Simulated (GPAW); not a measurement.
**Energy-loss spectra of BP at finite momentum**

What would EELS show for BP at finite q?

Main program and level: GPAW 26.7.0; DFT, PBE, plane-wave PAW (GPAW data sets), scalar-relativistic, RPA, finite momentum transfer.

## (1) Set-up

It takes space group F-43m (No. 216, cubic). The conventional cell has a = 4.538 Å, b = 4.538 Å, c = 4.538 Å, α = 90.00°, β = 90.00°, γ = 90.00°. Nearest to P lie 4 B at 1.97 Å. Nearest to B lie 4 P at 1.97 Å. Farther neighbours are not listed.

## (2) Ground state

First the ground state: is it a metal or has it a gap?

This step: DFT, PBE, plane-wave PAW (GPAW data sets), scalar-relativistic, ground state (GPAW 26.7.0).

Input file gs.py:

```python
from ase import Atoms
from ase.dft.bandgap import bandgap
from gpaw import GPAW, PW, FermiDirac

atoms = Atoms(['P', 'B'],
              cell=[[0.000000000000, 2.269000000000, 2.269000000000],
                    [2.269000000000, 0.000000000000, 2.269000000000],
                    [2.269000000000, 2.269000000000, 0.000000000000]],
              scaled_positions=[[0.750000000000, 0.750000000000, 0.750000000000],
                                [0.000000000000, 0.000000000000, 0.000000000000]],
              pbc=[True, True, True])
atoms.calc = GPAW(mode=PW(500), xc='PBE', kpts={'size': (8, 8, 8), 'gamma': True},
                  occupations=FermiDirac(0.05), maxiter=150, txt='gs.txt')
print('energy (eV)', atoms.get_potential_energy())
print('Fermi level (eV)', atoms.calc.get_fermi_level())
print('valence electrons', atoms.calc.get_number_of_electrons())
print('gap (eV)', bandgap(atoms.calc, output=None)[0])
print('direct gap (eV)', bandgap(atoms.calc, direct=True, output=None)[0])
atoms.calc.write('gs.gpw')
```

On the command line:

```bash
$ OMP_NUM_THREADS=1 python gs.py
```

Numbers of over 12 decimals in the logs are rounded to 6 here.

Output:

```text
__  _  _
 | _ |_)|_||  |
 |__||  | ||/\| - 26.7.0

Versions:
  Python: 3.12.14
  ASE:    3.29.0
  Numpy:  2.5.5
  Scipy:  1.18.1
  Libxc:  7.0.0

Input parameters:
  mode=PW(ecut=500.0),
  kpts=MonkhorstPack(size=(8, 8, 8), gamma=True),
  maxiter=150,
  occupations=Occupations(name='fermi-dirac', width=0.05, fixmagmom=False),
  xc=XC(name='PBE')

Diagonalizing LCAO Hamiltonian
Converting LCAO to pw mode

[...]
|          6 |        11.617 |     0.000 |
|          7 |        15.608 |     0.000 |

Gap: 1.276 eV
Transition (v -> c):
  (s=0, k=0, n=3, [0.00, 0.00, 0.00]) -> (s=0, k=12, n=4, [0.38, 0.38, 0.00])
Direct/indirect transitions are different
Direct gap: 3.405 eV
Transition at: (s=0, k=0, n=3, [0.00, 0.00, 0.00])

--- standard output ---
energy (eV) -12.879977
Fermi level (eV) 8.828232
valence electrons 8.0
gap (eV) 1.275588
direct gap (eV) 3.405497
[key lines of the parts left out:]
Converged in 8 steps
Free energy:     -12.879977
dipole moment: (-3.344662, -3.344662, -3.344662)  # |e|*Ang
```

Run time: 3.7 s. Hardware: 1 thread of Arm Neoverse V2, shared host; peak memory 0.12 GiB.

Numbers from this step:

| Item | Value |
| --- | --- |
| energy | -12.88 eV |
| Fermi energy | 8.828 eV |
| gap on the k-mesh | 1.276 eV |
| direct gap on the mesh | 3.405 eV |
| electrons | 8 |

There is a gap, 1.28 eV on this mesh (points off the mesh can give less).

## (3) Bands for the response

At the fixed density, many empty bands are solved on the mesh of the response, since the spectrum sums over them.

This step: DFT, PBE, plane-wave PAW (GPAW data sets), scalar-relativistic, bands at fixed density (GPAW 26.7.0).

Input file nscf.py:

```python
from ase.dft.bandgap import bandgap
from gpaw import GPAW, FermiDirac

calc = GPAW('gs.gpw').fixed_density(kpts={'size': (13, 13, 13), 'gamma': True}, nbands=25, convergence={'bands': 19},
                                    occupations=FermiDirac(0.001), txt='nscf.txt')
print('gap (eV)', bandgap(calc, output=None)[0])
print('direct gap (eV)', bandgap(calc, direct=True, output=None)[0])
print('top band over the Fermi level (eV)', min(calc.get_eigenvalues(kpt=k)[18] for k in range(len(calc.get_ibz_k_points()))) - calc.get_fermi_level())
calc.write('full.gpw', mode='all')
```

On the command line:

```bash
$ OMP_NUM_THREADS=1 python nscf.py
```

Output:

```text
Diagonalizing LCAO Hamiltonian
Converting LCAO to pw mode
convergence criteria:
- Maximum integral of absolute [eigenst]ate change: 4e-08 eV^2 / valence electron
maximum number of iterations: 150

SCF iterations
|iter     |      energy | eigst |  dens |
|iter:   1||             | +3.15 |       |
|iter:   2||             | +1.39 |       |
|iter:   3||             | -0.93 |       |
|iter:   4||             | -2.61 |       |
|iter:   5||             | -4.51 |       |
|iter:   6||             | -6.02 |       |
|iter:   7||             | -7.33 |       |
|iter:   8||             | -8.32c|       |
SCF steps: 8
  __  _  _
 | _ |_)|_||  |
 |__||  | ||/\| - 26.7.0

Versions:
  Python: 3.12.14
  ASE:    3.29.0
  Numpy:  2.5.5
  Scipy:  1.18.1
  Libxc:  7.0.0

Input parameters:
  mode=PW(ecut=500.0),
  convergence={'bands': 19},
  gpts=array([18, 18, 18]),
  kpts=MonkhorstPack(size=(13, 13, 13), gamma=True),
  maxiter=150,
  nbands=25,
  occupations=Occupations(name='fermi-dirac', width=0.001, fixmagmom=False),
  parallel={},
  xc=XC(name='PBE')

--- standard output ---
gap (eV) 1.260535
direct gap (eV) 3.405497
top band over the Fermi level (eV) 29.080482
```

Run time: 22 s. Hardware: 1 thread; peak memory 0.15 GiB.

Read-outs, printed or worked out from the files:

```
gap on the k-mesh : 1.261 eV
```

## (4) Loss at finite momentum

The inverse dielectric function at finite momentum is what electrons and inelastic X-rays measure.

This step: DFT, PBE, plane-wave PAW (GPAW data sets), scalar-relativistic, RPA, finite momentum transfer (GPAW 26.7.0).

Input file eels.py:

```python
import numpy as np
from gpaw.response.df import DielectricFunction

df = DielectricFunction('full.gpw', frequencies={'type': 'nonlinear', 'domega0': 0.03, 'omega2': 8},
                        ecut=60,
                        eta=0.15,
                        nbands=19,
                        txt='df.txt')
for i, q_c in enumerate([[0.0769230769, 0.0000000000, 0.0000000000], [0.2307692308, 0.0000000000, 0.0000000000], [0.4615384615, 0.0000000000, 0.0000000000]]):
    df.get_eels_spectrum(xc='RPA', q_c=np.array(q_c), filename=f'eels_{i}.csv')
```

On the command line:

```bash
$ OMP_NUM_THREADS=1 python eels.py
```

Output:

```text
Using integrator: PointIntegrator
NonLinearFrequencyDescriptor(from 0.000 to 52.646 eV, 472 points)
Nonperiodic BCs:  [False False False]
Using integrator: PointIntegrator
NonLinearFrequencyDescriptor(from 0.000 to 52.646 eV, 472 points)
Nonperiodic BCs:  [False False False]

Calculating chi0 body with:
    Ground state adapter containing:
    Number of spins: 1
    Number of kpoints: 2197
    Number of irreducible kpoints: 84
    Number of completely occupied states: 4
    Number of partially occupied states: 4

    Linear response parametrization:
    q_c: [0.0769230769, 0.0, 0.0]
    Number of frequency points: 472
    Planewave cutoff: 60.0
    Number of bands: 19
    Number of planewaves: 24
    Broadening (eta): 0.15

Integrating chi0 body.

Symmetries of q_c:
    Direct symmetries (Uq -> q): 6
    Indirect symmetries (TUq -> q): 0
In total 6 allowed symmetries.

455 groups of equivalent kpoints. 79.289941% reduction.

Integral kind: spectral function
```

Wall time 15 s (1 thread); peak memory 0.2 GiB.

This step gave:

- centre of weight of the strongest loss peak in the window: 23.28 eV

The momentum lies along (-0.58, 0.58, 0.58); shown as far as the bands summed reach, 29 eV. Loss function −Im 1/ε(q,E) against energy loss; read off at these points:

```tsv
energy loss (eV)	q = 0.18 Å⁻¹	q = 0.55 Å⁻¹	q = 1.11 Å⁻¹
0.0	0	0	0
1.0	8.6e-4	7.8e-4	5.6e-4
2.0	0.00188	0.00177	0.00124
3.0	0.00450	0.00858	0.00342
4.0	0.0162	0.0131	0.0116
5.0	0.0256	0.0282	0.0150
6.0	0.0282	0.0346	0.0369
7.0	0.0681	0.0393	0.0418
8.0	0.0927	0.0612	0.0503
9.0	0.0944	0.0927	0.0681
10.0	0.158	0.102	0.0848
11.0	0.177	0.184	0.116
12.0	0.211	0.197	0.144
13.0	0.286	0.269	0.185
14.0	0.349	0.326	0.260
15.0	0.436	0.464	0.330
16.0	0.605	0.497	0.397
17.0	0.808	0.622	0.481
18.0	1.16	0.844	0.475
19.0	1.73	1.12	0.585
20.0	2.34	1.53	0.687
21.0	2.66	1.94	0.841
22.0	3.30	2.52	1.16
23.0	3.43	4.17	1.68
23.4	4.32	4.74	1.82
24.0	5.02	4.23	2.12
25.0	1.86	2.53	2.26
26.0	1.05	1.50	2.24
26.3	0.882	1.39	2.30
27.0	0.665	1.07	1.81
28.0	0.505	0.658	1.59
```

The loss function −Im 1/ε(q,E) (q = 0.18 Å⁻¹) has its highest peak at 23.9 eV.

## (5) Summary of results

```json
{
  "centre of weight of the strongest loss peak in the window (loss at finite momentum, q = 0.18 per Å)": "23.3 eV"
}
```

What this shows: At q = 0.18 Å⁻¹ the loss function has distinct maxima near 21.9 eV and 23.8 eV. Heights and fine structure depend on the k-mesh and the broadening typed. The window ends at 29 eV, and stronger loss can lie above it. Excitons are missing, and the PBE gap sets the onset of loss too low as a rule.

[Machine, clock and banner lines and Python warnings are left out of the logs.]

[Logs are printed without paths, hosts, clocks, repeated set-up lines and the standing remarks that a program may print on its own settings, such as how far it seeks lower states.]

[Hosts, paths, dates, database ids (printed as entryN), source tags and the programs' standing remarks are cut or masked in the printed files.]
